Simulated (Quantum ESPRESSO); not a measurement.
# BaF2 (Frankdicksonite): from Born charge to LO-TO splitting

Wanted: the LO mode of BaF2 (Frankdicksonite) from the TO mode and the field response.

Calculated with Quantum ESPRESSO 8.0 development, patched; DFT LDA, scalar-relativistic, plane waves, PseudoDojo norm-conserving pseudopotentials.

### 1. The relaxed structure

It takes space group Fm-3m (No. 225, cubic). Conventional cell: a = 6.060 Å, b = 6.060 Å, c = 6.060 Å, α = 90.00°, β = 90.00°, γ = 90.00°. Nearest to Ba lie 8 F at 2.62 Å. Nearest to F lie 4 Ba at 2.62 Å. Farther neighbours and most contacts between anions are not listed.

This is the cell after its relaxation at this level of theory, not the database cell from which that began.

### 2. What the response run gave

A linear-response run on the relaxed cell, with the response to an electric field; only its zone-centre results are used. Cutoff 84 Ry, k mesh 8×8×8.

Log:

```text
[banners, grids, parts of the stress and lines that vanish by symmetry left out]
Program PHONON v.8.0dev
     Dynamical matrices for q-points given in input
     (   1q-points):
[...]
Exchange-correlation= PW
                           (   1   4   0   0   0   0   0)
[...]
kinetic-energy cut-off    =      84.0000  Ry
     charge density cut-off    =     336.0000  Ry
     convergence threshold     =      1.0E-18
[...]
Exchange-correlation= PW
                           (   1   4   0   0   0   0   0)
[...]
q = (   0.0000000   0.0000000   0.0000000 )
     49 Sym.Ops. (with q -> -q+G )
     G cutoff =  558.0632  (  39189 G-vectors)     FFT grid: ( 48, 48, 48)
     number of k points=    29
[...]
Mode symmetry, O_h (m-3m)  point group:
[...]
Dielectric constant
[...]
End of electric fields calculation
          Dielectric constant in cartesian axis
          (       2.449198968       0.000000000       0.000000000 )
          (       0.000000000       2.449198968       0.000000000 )
          (       0.000000000       0.000000000       2.449198968 )
          Effective charges (d Force / dE) in cartesian axis without acoustic sum rule applied (asr)
           atom    1  Ba    Mean Z*:        2.61765
      Ex  (        2.61765        0.00000        0.00000 )
      Ey  (        0.00000        2.61765       -0.00000 )
      Ez  (        0.00000       -0.00000        2.61765 )
           atom    2  F     Mean Z*:       -1.30876
      Ex  (       -1.30876        0.00000       -0.00000 )
      Ey  (        0.00000       -1.30876       -0.00000 )
      Ez  (       -0.00000       -0.00000       -1.30876 )
           atom    3  F     Mean Z*:       -1.30876
      Ex  (       -1.30876       -0.00000        0.00000 )
      Ey  (       -0.00000       -1.30876       -0.00000 )
      Ez  (        0.00000       -0.00000       -1.30876 )
          Effective charges Sum: Mean:        0.00013
[...]
Effective charges (d Force / dE) in cartesian axis with asr applied:
           atom    1  Ba    Mean Z*:        2.61761
[...]
atom    2  F     Mean Z*:       -1.30880
[...]
atom    3  F     Mean Z*:       -1.30880
[...]
Dielectric constant from finite-differences
          (       2.449188440       0.000000000      -0.000000000 )
          (       0.000000000       2.449188440      -0.000000000 )
          (       0.000000000      -0.000000000       2.449188440 )
[...]
(      -0.000000000      -0.000000000      -0.000000000 )
          (      -0.000000000      -0.000000000      -0.000000000 )
[...]
(       0.000000000       0.000000000      -0.000000000 )
          (       0.119603599      -0.000000000      -0.000000000 )
          (      -0.000000000       0.119603599       0.000000000 )
          (       0.119603599      -0.000000000      -0.000000000 )
          (       0.000000000       0.000000000       0.000000000 )
[...]
Representation #   1 modes #   1   2   3
[...]
End of self-consistent calculation
     Convergence has been achieved
     Representation #   2 modes #   4   5   6
[...]
End of self-consistent calculation
     Convergence has been achieved
     Representation #   3 modes #   7   8   9
[...]
End of self-consistent calculation
     Convergence has been achieved
[...]
Dielectric constant in cartesian axis
          (       2.449198968       0.000000000       0.000000000 )
          (       0.000000000       2.449198968       0.000000000 )
          (       0.000000000       0.000000000       2.449198968 )
          Effective charges (d Force / dE) in cartesian axis without acoustic sum rule applied (asr)
           atom    1  Ba    Mean Z*:        2.61765
      Ex  (        2.61765        0.00000        0.00000 )
      Ey  (        0.00000        2.61765       -0.00000 )
      Ez  (        0.00000       -0.00000        2.61765 )
           atom    2  F     Mean Z*:       -1.30876
      Ex  (       -1.30876        0.00000       -0.00000 )
      Ey  (        0.00000       -1.30876       -0.00000 )
      Ez  (       -0.00000       -0.00000       -1.30876 )
           atom    3  F     Mean Z*:       -1.30876
      Ex  (       -1.30876       -0.00000        0.00000 )
      Ey  (       -0.00000       -1.30876       -0.00000 )
      Ez  (        0.00000       -0.00000       -1.30876 )
          Effective charges Sum: Mean:        0.00013
[...]
Effective charges (d Force / dE) in cartesian axis with asr applied:
           atom    1  Ba    Mean Z*:        2.61761
[...]
atom    2  F     Mean Z*:       -1.30880
[...]
atom    3  F     Mean Z*:       -1.30880
[...]
q = (    0.000000000   0.000000000   0.000000000 )
[...]
freq (    1) =      -0.033261 [THz] =      -1.109452 [cm-1]
     freq (    2) =      -0.033261 [THz] =      -1.109452 [cm-1]
     freq (    3) =      -0.033261 [THz] =      -1.109452 [cm-1]
     freq (    4) =       6.061257 [THz] =     202.181784 [cm-1]
     freq (    5) =       6.061257 [THz] =     202.181784 [cm-1]
     freq (    6) =       6.061257 [THz] =     202.181784 [cm-1]
     freq (    7) =       7.757515 [THz] =     258.762862 [cm-1]
     freq (    8) =       7.757515 [THz] =     258.762862 [cm-1]
     freq (    9) =       7.757515 [THz] =     258.762862 [cm-1]
[...]
Mode symmetry, O_h (m-3m)  point group:
     freq (   1-   3) =         -1.1  [cm-1]   --> T_1u G_15  G_4- I
     freq (   4-   6) =        202.2  [cm-1]   --> T_1u G_15  G_4- I
     freq (   7-   9) =        258.8  [cm-1]   --> T_2g G_25' G_5+ R

   JOB DONE.
```

| quantity | value |
| --- | --- |
| cell volume Ω (Å³) | 55.634 |
| mass of Ba (u) | 137.327 |
| mass of F (u) | 18.998 |
| Born charge of Ba, raw (e) | 2.618 |
| Born charge of F, raw (e) | -1.309 |
| ε∞ | 2.449 |
| ω(TO) after the sum rule (cm⁻¹) | 202.2 |

### 3. The calculation

The charges must sum to zero over the cell; taking off their mean, 0.000 e, leaves Z* = 2.618 e on Ba. In the polar mode Ba moves against the two F, so the reduced mass is μ = 137.33 × 38.00 / 175.32 = 29.762 u.

A longitudinal wave builds up a field that adds to the restoring force: ω(LO)² = ω(TO)² + 4π Z*² / (μ Ω ε∞), in Hartree atomic units. With μ = 54253 electron masses and Ω = 375.44 bohr³ the second term is 1.7260e-06 Ha², or 83138 cm⁻² (1 Ha = 219474.6 cm⁻¹).

So ω(LO) = √(40881 + 83138) = 352.2 cm⁻¹, and by the Lyddane-Sachs-Teller relation ε₀ = ε∞ (ω(LO)/ω(TO))² = 7.43.

### 4. Check against the program

The analysis program adds the same non-analytic term to the full matrix, here for q along (1 0 0).

Log:

```text
[banners, grids, parts of the stress and lines that vanish by symmetry left out]
[banner, memory and clock lines left out]
Program DYNMAT v.8.0dev

     Reading Dynamical Matrix from file g.dyn
     ...Force constants read
     ...epsilon and Z* read
     ...Raman cross sections read

     Polarizability (A^3 units)
     multiply by 0.674279 for Clausius-Mossotti correction (not under assume_isolated = 'mt')
         6.415970    0.000000    0.000000
         0.000000    6.415970    0.000000
         0.000000    0.000000    6.415970

     IR activities are in (D/A)^2/amu units
     Raman activities are in A^4/amu units
     multiply Raman by 0.206708 for Clausius-Mossotti correction (not under assume_isolated = 'mt')

# mode   [cm-1]    [THz]      IR          Raman   depol.fact
    1     -0.00   -0.0000    0.0000         0.0000    0.7435
    2      0.00    0.0000    0.0000         0.0000    0.7245
[...]
8    258.77    7.7579    0.0000         2.2135    0.7500
    9    352.17   10.5577    5.3115         0.0000    0.6275

[end of the log left out, with the tail of the file of modes that dynmat.x writes under the same name]
```

ε₀ comes from the program's run without a direction of q.

| quantity | by hand | program |
| --- | --- | --- |
| ω(LO) (cm⁻¹) | 352.2 | 352.2 |
| ε₀ | 7.43 | 7.43 |

### 5. Outcome

* TO mode: 202.2 cm⁻¹
* LO mode: 352.2 cm⁻¹
* static dielectric constant: 7.430

The LO mode of BaF2 (Frankdicksonite) lies at 352 cm⁻¹, 150 cm⁻¹ above the TO mode; the formula meets the program within 0.1 cm⁻¹, as it must for a cubic crystal with one polar mode. ω(LO)² − ω(TO)² goes with Z*²/ε∞: an error of 5 % in ε∞ would move the LO mode by 5.7 cm⁻¹, and semilocal functionals tend to overestimate ε∞. These are harmonic values at zero temperature, at the volume of this functional, for the structure held cubic; stability elsewhere in the zone is no part of this calculation.

Measured cost of this study's runs, whether or not they are used above (LDA, BaF2, 3 atoms, k-mesh 8×8×8, cutoff 84 Ry), on shared hosts:

| program | run | hardware | runs | wall time |
| --- | --- | --- | --- | --- |
| Quantum ESPRESSO's pw.x | SCF | 4 MPI ranks of AMD EPYC (Zen 3) | 1 | 28 s |
| Quantum ESPRESSO's ph.x | phonons by linear response | 4 MPI ranks of AMD EPYC (Zen 3) | 1 | 26 min |
| Quantum ESPRESSO's dynmat.x | zone-centre modes, IR and Raman | 1 thread of AMD EPYC (Zen 3) | 2 | 0.82 to 0.84 s each |

Each time is that of one step. Some steps read the files of earlier runs, which need not all be listed here.

[Host names and launcher messages were left out of these logs when they were recorded.]

[Logs are printed without paths, hosts, clocks, repeated set-up lines and the standing remarks that a program may print on its own settings, such as how far it seeks lower states.]

[Hosts, paths, dates, database ids (printed as entryN), source tags and the programs' standing remarks are cut or masked in the printed files.]
